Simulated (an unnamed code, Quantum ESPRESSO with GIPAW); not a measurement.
**13C and 17O NMR of Y2CN2O2, calculated**

What would the 13C NMR spectrum of Y2CN2O2 look like, and which site gives which line?

Calculated with Quantum ESPRESSO with GIPAW 8.0dev (patched build); DFT, PBEsol, plane-wave PAW (pslibrary 1.0.0 recipes), scalar-relativistic, GIPAW; a patched development version of the program.

## Step 1: The starting structure

It takes space group P-3m1 (No. 164, trigonal). Conventional cell: a = 3.699 Å, b = 3.699 Å, c = 8.169 Å, α = 90.00°, β = 90.00°, γ = 120.00°. Nearest to Y lie 4 O at 2.22 to 2.28 Å and 3 N at 2.56 Å. Nearest to O lie 4 Y at 2.22 to 2.28 Å. Nearest to N lie 1 C at 1.24 Å and 3 Y at 2.56 Å. C has 2 N at 1.24 Å nearest. Farther neighbours and most contacts between anions are not listed.

The cell is a computed entry of the Materials Project; it need not be the form that is stable at ambient conditions.

This structure had its atoms relaxed beforehand (DFT, PBEsol, plane-wave PAW (pslibrary 1.0.0 recipes), Quantum ESPRESSO with GIPAW), starting from the database entry, since shieldings follow bond lengths closely.

## Step 2: The SCF step

GIPAW is a response on top of the ground state, so the wavefunctions come first. Their errors pass straight into the induced current, hence the tight threshold. No empty states are asked for: the response is solved without them. The mesh has a spacing of 0.33 Å⁻¹ at most. The PAW files were made with ld1.x from the pslibrary 1.0.0 recipes, with GIPAW reconstruction switched on.

scf.in reads:

```
&control
  calculation = 'scf'
  prefix = 'x'
  outdir = './tmp/'
  pseudo_dir = './'
/
&system
  ibrav = 0
  nat = 7
  ntyp = 4
  ecutwfc = 55
  ecutrho = 340
  nbnd = 24
/
&electrons
  conv_thr = 1.0d-10
  mixing_beta = 0.7
  electron_maxstep = 100
/
ATOMIC_SPECIES
  Y 88.906 Y.pbesol-spn-kjpaw_psl.1.0.0-gipaw.UPF
  O 15.999 O.pbesol-n-kjpaw_psl.1.0.0-gipaw.UPF
  N 14.007 N.pbesol-n-kjpaw_psl.1.0.0-gipaw.UPF
  C 12.011 C.pbesol-n-kjpaw_psl.1.0.0-gipaw.UPF
CELL_PARAMETERS angstrom
  3.69898910 0.00000000 0.00000000
  -1.84949455 3.20341853 0.00000000
  0.00000000 0.00000000 8.16885521
ATOMIC_POSITIONS crystal
  Y 0.66666667 0.33333333 0.32335983
  Y 0.33333333 0.66666667 0.67664017
  O 0.66666667 0.33333333 0.60295466
  O 0.33333333 0.66666667 0.39704534
  N -0.00000000 -0.00000000 0.84868711
  N -0.00000000 -0.00000000 0.15131289
  C -0.00000000 -0.00000000 0.00000000
K_POINTS automatic
  6 6 3 0 0 0
```

On the command line:

```bash
$ mpirun -np 4 pw.x -nk 4 -in scf.in > scf.out
```

What it wrote:

```text
[...]
as large as its charge; the limit is 4.5
     Functions over the limit replaced by smooth ones with the moment of the charge, as mend_augmentation asks: 2
     This moves results (see INPUT_PW). Waves and levels in the save fit builds from 8.0dev_s219 on
     using ibrav=0 with symmetry is DISCOURAGED, use correct ibrav instead

     bravais-lattice index     =            0
     lattice parameter (alat)  =       6.9901  a.u.
     unit-cell volume          =     653.2126 (a.u.)^3
     number of atoms/cell      =            7
     number of atomic types    =            4
     number of electrons       =        48.00
     number of Kohn-Sham states=           24
     kinetic-energy cutoff     =      55.0000  Ry
     charge density cutoff     =     340.0000  Ry
     scf convergence threshold =      1.0E-10
     mixing beta               =       0.7000
     number of iterations used =            8  plain     mixing
     Exchange-correlation= SLA-PW-PSX-PSC
                           (   1   4  10   8   0   0   0)
[...]
Y                11.00    88.90600     Y ( 1.00)
     O                 6.00    15.99900     O ( 1.00)
     N                 5.00    14.00700     N ( 1.00)
     C                 4.00    12.01100     C ( 1.00)

     12 Sym. Ops., with inversion, found
[...]
number of k points=    17
[...]
Dense  grid:    69337 G-vectors     FFT dimensions: (  45,  45,  96)

     Smooth grid:    36001 G-vectors     FFT dimensions: (  36,  36,  75)

     Check: negative core charge=   -0.000006

     Initial potential from superposition of free atoms

     starting charge      47.9924, renormalised to      48.0000
     Starting wfcs are   46 randomized atomic wfcs

     Self-consistent Calculation

     iteration #  1     ecut=    55.00 Ry     beta= 0.70
     Davidson diagonalization with overlap
     ethr =  1.00E-02,  avg # of iterations =  2.0

     total energy              =    -713.03638195 Ry
     estimated scf accuracy    <       2.11105505 Ry

     iteration #  2     ecut=    55.00 Ry     beta= 0.70
     Davidson diagonalization with overlap
     ethr =  4.40E-03,  avg # of iterations =  6.1

     total energy              =    -713.38455909 Ry
     estimated scf accuracy    <       3.79585374 Ry

     iteration #  3     ecut=    55.00 Ry     beta= 0.70
     Davidson diagonalization with overlap
     ethr =  4.40E-03,  avg # of iterations =  5.6

     total energy              =    -714.01201158 Ry
     estimated scf accuracy    <       0.12272063 Ry

[...]
total energy              =    -714.10653283 Ry
[...]
iteration # 15     ecut=    55.00 Ry     beta= 0.70
     Davidson diagonalization with overlap
     ethr =  7.77E-12,  avg # of iterations =  2.0

     total energy              =    -714.10653283 Ry
     estimated scf accuracy    <          1.5E-09 Ry

     iteration # 16     ecut=    55.00 Ry     beta= 0.70
     Davidson diagonalization with overlap
     ethr =  3.07E-12,  avg # of iterations =  5.4

     End of self-consistent calculation
     [one-electron energies left out]

!    total energy              =    -714.10653283 Ry
     total all-electron energy =    -14128.597092 Ry
     estimated scf accuracy    <          2.6E-11 Ry

     The total energy is the sum of the following terms:
     one-electron contribution =     -92.01645385 Ry
     hartree contribution      =      72.21250373 Ry
     xc contribution           =     -66.49508117 Ry
     ewald contribution        =    -194.12129103 Ry
     one-center paw contrib.   =    -433.68621052 Ry

     convergence has been achieved in  16 iterations
[...]
JOB DONE.
```

It converged in 16 cycles to an estimated accuracy of 3e-11 Ry, on 17 irreducible k-points.

## Step 3: Shieldings

The job finds the current that a weak uniform field induces (applied as a long wave, q_gipaw) and the field that this current makes at each nucleus. On atoms with p or d valence electrons much of the paramagnetic part arises close to the nucleus, where the PAW partial waves rebuild the true states. pawproj makes the reconstruction use the PAW data sets' own projectors.

nmr.in reads:

```
&inputgipaw
  job = 'nmr'
  prefix = 'x'
  tmp_dir = './tmp/'
  restart_mode = 'from_scratch'
  verbosity = 'low'
  q_gipaw = 0.01
  spline_ps = .true.
  conv_threshold = 1.0d-11
  use_nmr_macroscopic_shape = .false.
  pawproj(1) = .true.
  pawproj(2) = .true.
  pawproj(3) = .true.
  pawproj(4) = .true.
/
```

On the command line:

```bash
$ mpirun -np 4 gipaw.x -in nmr.in > nmr.out
```

What it wrote:

```text
[banner, memory and clock lines left out]
[a note of our patched build left out]

     Parallelizing q-star over 1 images

     IMPORTANT: XC functional enforced from input :
     Exchange-correlation= PBESOL
                           (   1   4  10   8   0   0   0)
     Any further DFT definition will be discarded
     Please, verify this is what you really want

     In N.pbesol-n-kjpaw_psl.1.0.0-gipaw.UPF the largest augmentation function (projectors 1 and 4, L = 1) is 9.4 times
     as large as its charge; the limit is 4.5
     Functions over the limit replaced by smooth ones with the moment of the charge, as in the saved run: 2

     Check: negative core charge=   -0.000006
[...]
projs nearly linearly dependent: l=0  n1,n2= 1, 2  s=  0.99281050
[...]
WARNING: some symmetry operations do not permute x, y and z, so the susceptibility and the shape term are
     wrong: all shieldings move alike (in wurtzite BN nosym gave 13 and 6 ppm more at 3 and 6 points an axis).
     Run pw.x with nosym, and raise the mesh until the susceptibility stays

     alpha_pv=     80.0761 eV

     spline_ps is .false., expect some extrapolation errors

     q-space interpolation up to    66.00 Rydberg

     GIPAW job: nmr
     NMR macroscopic correction: no
[...]
Computing the magnetic susceptibility     isolve=0    ethr=  0.1000E-10
     Starting from scratch
     k-point #    1 of    17      pool #  1
[...]
End of magnetic susceptibility calculation

     f-sum rule (1st term):
           -50.1062          0.0000          0.0000
            -0.0000        -50.1062          0.0000
             0.0000          0.0000        -50.1255

     f-sum rule (2nd term):
            -0.6628          0.0000          0.0000
            -0.0000         -0.6628         -0.0000
             0.0000          0.0000         -0.6461

     f-sum rule (should be   -50.7664):
           -50.7690          0.0000          0.0000
            -0.0000        -50.7690         -0.0000
             0.0000          0.0000        -50.7716

[... susceptibilities left out ...]
     Contributions to the NMR chemical shifts: -------------------------------

     Macroscopic shape contribution in ppm:                    0.00
             0.0000          0.0000          0.0000
             0.0000          0.0000          0.0000
             0.0000          0.0000          0.0000

     Core contribution in ppm:

     Atom  1  Y   pos: (  0.500000  0.288675  0.714109)  core sigma:        3553.05
     Atom  2  Y   pos: ( -0.000000  0.577350  1.494294)  core sigma:        3553.05
     Atom  3  O   pos: (  0.500000  0.288675  1.331566)  core sigma:         270.50
     Atom  4  O   pos: ( -0.000000  0.577350  0.876836)  core sigma:         270.50
     Atom  5  N   pos: (  0.000000  0.000000  1.874242)  core sigma:         235.22
     Atom  6  N   pos: (  0.000000  0.000000  0.334160)  core sigma:         235.22
     Atom  7  C   pos: (  0.000000  0.000000  0.000000)  core sigma:         199.99

     Bare contribution in ppm:

     Atom  1  Y   pos: (  0.500000  0.288675  0.714109)  bare sigma:          58.34
[...]
Atom  2  Y   pos: ( -0.000000  0.577350  1.494294)  bare sigma:          58.34
[...]
Atom  3  O   pos: (  0.500000  0.288675  1.331566)  bare sigma:         -66.42
[...]
Atom  4  O   pos: ( -0.000000  0.577350  0.876836)  bare sigma:         -66.42
[...]
Atom  5  N   pos: (  0.000000  0.000000  1.874242)  bare sigma:           9.26
[...]
Atom  6  N   pos: (  0.000000  0.000000  0.334160)  bare sigma:           9.26
[...]
Atom  7  C   pos: (  0.000000  0.000000  0.000000)  bare sigma:         -62.78
[...]
Diamagnetic contribution in ppm:

     Atom  1  Y   pos: (  0.500000  0.288675  0.714109)  dia sigma:         -28.19
[...]
Atom  2  Y   pos: ( -0.000000  0.577350  1.494294)  dia sigma:         -28.19
[...]
Atom  3  O   pos: (  0.500000  0.288675  1.331566)  dia sigma:          17.60
[...]
Atom  4  O   pos: ( -0.000000  0.577350  0.876836)  dia sigma:          17.60
[...]
Atom  5  N   pos: (  0.000000  0.000000  1.874242)  dia sigma:           6.60
[...]
Atom  6  N   pos: (  0.000000  0.000000  0.334160)  dia sigma:           6.60
[...]
Atom  7  C   pos: (  0.000000  0.000000  0.000000)  dia sigma:           4.64
[...]
Paramagnetic contribution in ppm:

     Atom  1  Y   pos: (  0.500000  0.288675  0.714109)  para sigma:       -2114.31
[...]
Atom  2  Y   pos: ( -0.000000  0.577350  1.494294)  para sigma:       -2114.31
[...]
Atom  3  O   pos: (  0.500000  0.288675  1.331566)  para sigma:        -217.03
[...]
Atom  4  O   pos: ( -0.000000  0.577350  0.876836)  para sigma:        -217.03
[...]
Atom  5  N   pos: (  0.000000  0.000000  1.874242)  para sigma:         -72.22
[...]
Atom  6  N   pos: (  0.000000  0.000000  0.334160)  para sigma:         -72.22
[...]
Atom  7  C   pos: (  0.000000  0.000000  0.000000)  para sigma:         -85.88
[...]
Paramagnetic US occ-occ contribution in ppm:

     Atom  1  Y   pos: (  0.500000  0.288675  0.714109)  para_oo sigma:          -6.77
[...]
Atom  2  Y   pos: ( -0.000000  0.577350  1.494294)  para_oo sigma:          -6.77
[...]
Atom  3  O   pos: (  0.500000  0.288675  1.331566)  para_oo sigma:           0.60
[...]
Atom  4  O   pos: ( -0.000000  0.577350  0.876836)  para_oo sigma:           0.60
[...]
Atom  5  N   pos: (  0.000000  0.000000  1.874242)  para_oo sigma:          -1.55
[...]
Atom  6  N   pos: (  0.000000  0.000000  0.334160)  para_oo sigma:          -1.55
[...]
Atom  7  C   pos: (  0.000000  0.000000  0.000000)  para_oo sigma:          -1.21
[...]
Paramagnetic US L_R Q_R contribution in ppm:

     Atom  1  Y   pos: (  0.500000  0.288675  0.714109)  para_lq sigma:         940.84
[...]
Atom  2  Y   pos: ( -0.000000  0.577350  1.494294)  para_lq sigma:         940.84
[...]
Atom  3  O   pos: (  0.500000  0.288675  1.331566)  para_lq sigma:        -215.02
[...]
Atom  4  O   pos: ( -0.000000  0.577350  0.876836)  para_lq sigma:        -215.02
[...]
Atom  5  N   pos: (  0.000000  0.000000  1.874242)  para_lq sigma:         -52.06
[...]
Atom  6  N   pos: (  0.000000  0.000000  0.334160)  para_lq sigma:         -52.06
[...]
Atom  7  C   pos: (  0.000000  0.000000  0.000000)  para_lq sigma:         -26.19
[...]
Total NMR chemical shifts in ppm: ---------------------------------------
     (adopting the Simpson convention for anisotropy and asymmetry)-----------

     Atom  1  Y   pos: (  0.500000  0.288675  0.714109)  Total sigma:        2402.96
          2497.3250         -0.0000         -0.0000
            -0.0000       2497.3250          0.0000
            -0.0000          0.0000       2214.2369

     Y       1    anisotropy:   -283.09    eta:    0.0000
[...]
Atom  2  Y   pos: ( -0.000000  0.577350  1.494294)  Total sigma:        2402.96
[... its tensor is left out ...]
     Atom  3  O   pos: (  0.500000  0.288675  1.331566)  Total sigma:        -209.77
          -151.4035          0.0000         -0.0000
             0.0000       -151.4035          0.0000
            -0.0000          0.0000       -326.5051

     O       3    anisotropy:   -175.10    eta:    0.0000
[...]
Atom  4  O   pos: ( -0.000000  0.577350  0.876836)  Total sigma:        -209.77
[... its tensor is left out ...]
     Atom  5  N   pos: (  0.000000  0.000000  1.874242)  Total sigma:         125.25
            70.3744         -0.0000          0.0000
            -0.0000         70.3744          0.0000
             0.0000         -0.0000        235.0117

     N       5    anisotropy:    164.64    eta:    0.0000
[...]
Atom  6  N   pos: (  0.000000  0.000000  0.334160)  Total sigma:         125.25
[... its tensor is left out ...]
     Atom  7  C   pos: (  0.000000  0.000000  0.000000)  Total sigma:          28.56
           -83.1330         -0.0000         -0.0000
            -0.0000        -83.1330          0.0000
             0.0000         -0.0000        251.9460

     C       7    anisotropy:    335.08    eta:    0.0000
[...]
```

The f-sum rule is met to 0.0052 of 50.8 (0.01 %). Converged shieldings require that this miss be small, but a small miss does not prove them. gipaw.x warns that with these symmetry operations the susceptibility and the shape term are unreliable; the other terms are not touched. This build smooths some augmentation functions of the files as it reads them, which, it says, moves results; by how much was not measured here.

From the symmetric part of each tensor, with principal values σ11 ≤ σ22 ≤ σ33: σ_iso is their mean, the span is σ33 − σ11 and the skew 3(σ_iso − σ22)/span. (gipaw.x prints an anisotropy in another convention.)

```
site  atom no.  atoms in cell  σ_iso (ppm)  span (ppm)   skew
   Y         1              2       2403.0       283.1  -1.00
   O         3              2       -209.8       175.1  -1.00
   N         5              2        125.3       164.6   1.00
   C         7              1         28.6       335.1   1.00
```

The macroscopic shape term is switched off. For a spherical sample the valence susceptibility of this run would add about 7 ppm to every site, a rough estimate, since the susceptibility converges slowly and lacks part of the PAW terms, above all in hexagonal and trigonal cells. Differences within the crystal don't depend on it, but shieldings of different compounds can't be compared to better than a few ppm without it.

An axis of order three or more runs through Y, O, N and C, so two principal values coincide and the skew is ±1. In this run the largest span is that of C (site symmetry -3m), with principal values -83.1, -83.1 and 251.9 ppm. On N the most shielded direction lies along its short bond to C: a field along the bond can't mix the bonding orbital with those across it, so the paramagnetic term is smallest there.

## Step 4: Quadrupolar couplings

17O and 14N have a quadrupole moment, which couples to the field gradient and broadens the lines. The gradient is a property of the ground-state density and needs no response; it is taken from a second code that counts the whole PAW charge. C_Q = eQV_zz/h, with Q = -0.02558 barn for 17O, 0.02044 barn for 14N.

This step: DFT, PBEsol, plane-wave PAW, default files (PAW set soft_2), scalar-relativistic, field gradients (unnamed code), on the same atoms.

input.yaml reads:

```yaml
crystal:
  lattice:
    - [3.6989890966, 0.0, 0.0]
    - [-1.8494945483, 3.203418526, 0.0]
    - [0.0, 0.0, 8.16885521]
  atoms:
    - { symbol: "Y", position: [0.66666667, 0.33333333, 0.3233598296] }
    - { symbol: "Y", position: [0.33333333, 0.66666667, 0.6766401704] }
    - { symbol: O, position: [0.66666667, 0.33333333, 0.6029546633] }
    - { symbol: O, position: [0.33333333, 0.66666667, 0.3970453367] }
    - { symbol: "N", position: [0.0, 0.0, 0.8486871092] }
    - { symbol: "N", position: [0.0, 0.0, 0.1513128908] }
    - { symbol: C, position: [0.0, 0.0, 0.0] }
kpoints:
  mp_grid: { grid: [6, 6, 3] }
scf:
  occupations: { method: fixed }
hamiltonian:
  xc: pbesol
  pseudopotentials: { kind: paw, frozen_core: stored }
output:
  forces: false
  stress: false
  efg: { quadrupole_moments_barn: { O: -0.02558, "N": 0.02044 } }
  write_density: true
  write_potential: true
  elf: true
  volumetric_format: npy
```

On the command line:

```bash
$ dft run input.yaml --threads 4 --pin off --max-ram 8192MiB --backend cpu --events-out ev --progress --plain --runs-dir out
```

What it wrote:

```text
[... set-up, SCF cycles and energies left out ...]
--- PAW observables at the nuclei: V_zz in 10²¹ V/m², potentials from the cell's mean, atoms counted from 1 ---
  atom   1  Y  V_zz =    +5.572818   η = 0.0000   by run symmetry: allowed
  atom   2  Y  V_zz =    +5.572818   η = 0.0000   by run symmetry: allowed
  atom   3  O  V_zz =    -0.617451   η = 0.0000   by run symmetry: allowed   C_q = +0.3819 MHz
  atom   4  O  V_zz =    -0.617451   η = 0.0000   by run symmetry: allowed   C_q = +0.3819 MHz
  atom   5  N  V_zz =    +1.601624   η = 0.0000   by run symmetry: allowed   C_q = +0.7916 MHz
  atom   6  N  V_zz =    +1.601624   η = 0.0000   by run symmetry: allowed   C_q = +0.7916 MHz
  atom   7  C  V_zz =    -3.560031   η = 0.0000   by run symmetry: allowed
--- Band table (eV; the first three rows and the last of 17) ---
  k-point 0: bands = ["-32.7745", "-32.7230", "-13.5992", "-12.7823", "-12.7218", "-12.7218", "-12.6495", "-12.6495", "-10.1171", "-8.8144", "-8.5215", "-7.9894", "1.6749", "2.6649", "3.3414", "3.3414", "4.0892", "4.0892", "4.4156", "5.0378", "5.0378", "6.5258", "7.2495", "7.2495", "11.1653", "12.4019", "12.7596", "12.7596", "13.1594", "13.1594", "13.2003"]
  k-point 1: bands = ["-32.7744", "-32.7230", "-13.5876", "-12.8074", "-12.7219", "-12.7219", "-12.6494", "-12.6494", "-10.0300", "-8.8284", "-8.7250", "-7.8402", "1.6349", "2.6675", "3.2514", "3.2514", "4.3743", "4.3743", "4.5059", "4.8357", "4.8357", "6.4250", "7.2316", "7.2316", "11.3085", "12.4872", "12.7519", "12.7519", "13.3812", "13.3812", "13.4832"]
  k-point 2: bands = ["-32.7601", "-32.7146", "-13.6013", "-13.0399", "-12.8399", "-12.7585", "-12.7441", "-12.6751", "-10.0105", "-8.5391", "-8.3749", "-8.0059", "1.6225", "2.4747", "3.1111", "3.3329", "4.2431", "4.2839", "4.6345", "5.2115", "5.2758", "5.9854", "7.0899", "7.2155", "11.6254", "12.2341", "12.5135", "12.6646", "13.4027", "13.5939", "13.7260"]
  k-point 16: bands = ["-32.6972", "-32.6972", "-13.7308", "-13.7308", "-13.1198", "-12.9955", "-12.8070", "-12.8070", "-9.8526", "-7.9573", "-7.8546", "-7.8546", "1.8712", "2.5734", "2.5734", "2.9680", "4.3166", "4.6581", "4.6581", "5.5148", "5.5148", "6.4250", "6.5740", "6.5740", "11.3945", "12.8173", "12.8173", "12.8307", "14.2129", "14.2129", "14.8336"]

[the lines on potentials at the nuclei are left out]
```

Run time: 1.8 s. Hardware: 4 threads; peak memory 0.41 GiB; 4.8 s of CPU time.

Among nuclei of half-integer spin the second-order effect is largest for 17O on O (spin 5/2, C_Q 0.38 MHz): at 9.4 T it moves the centre of gravity of the MAS line by -0.30 ppm from δ_iso, and by a quarter of that at twice the field, by δ_Q = −(3/40)(C_Q/ν0)²(1 + η²/3)[I(I+1) − 3/4]/[I²(2I−1)²] × 10⁶ ppm with ν0 = 54.3 MHz.

(Continued in part 2 of 2.)

[Banner, clock, file and message-heading lines were taken out of the pw.x and gipaw.x logs.]

[Logs are printed without paths, hosts, clocks, repeated set-up lines and the standing remarks that a program may print on its own settings, such as how far it seeks lower states.]

[Hosts, paths, dates, database ids (printed as entryN), source tags and the programs' standing remarks are cut or masked in the printed files.]

[Where no reference line passes its bar on scatter, no shift is given, so a measured shift of this compound may stand uncompared.]
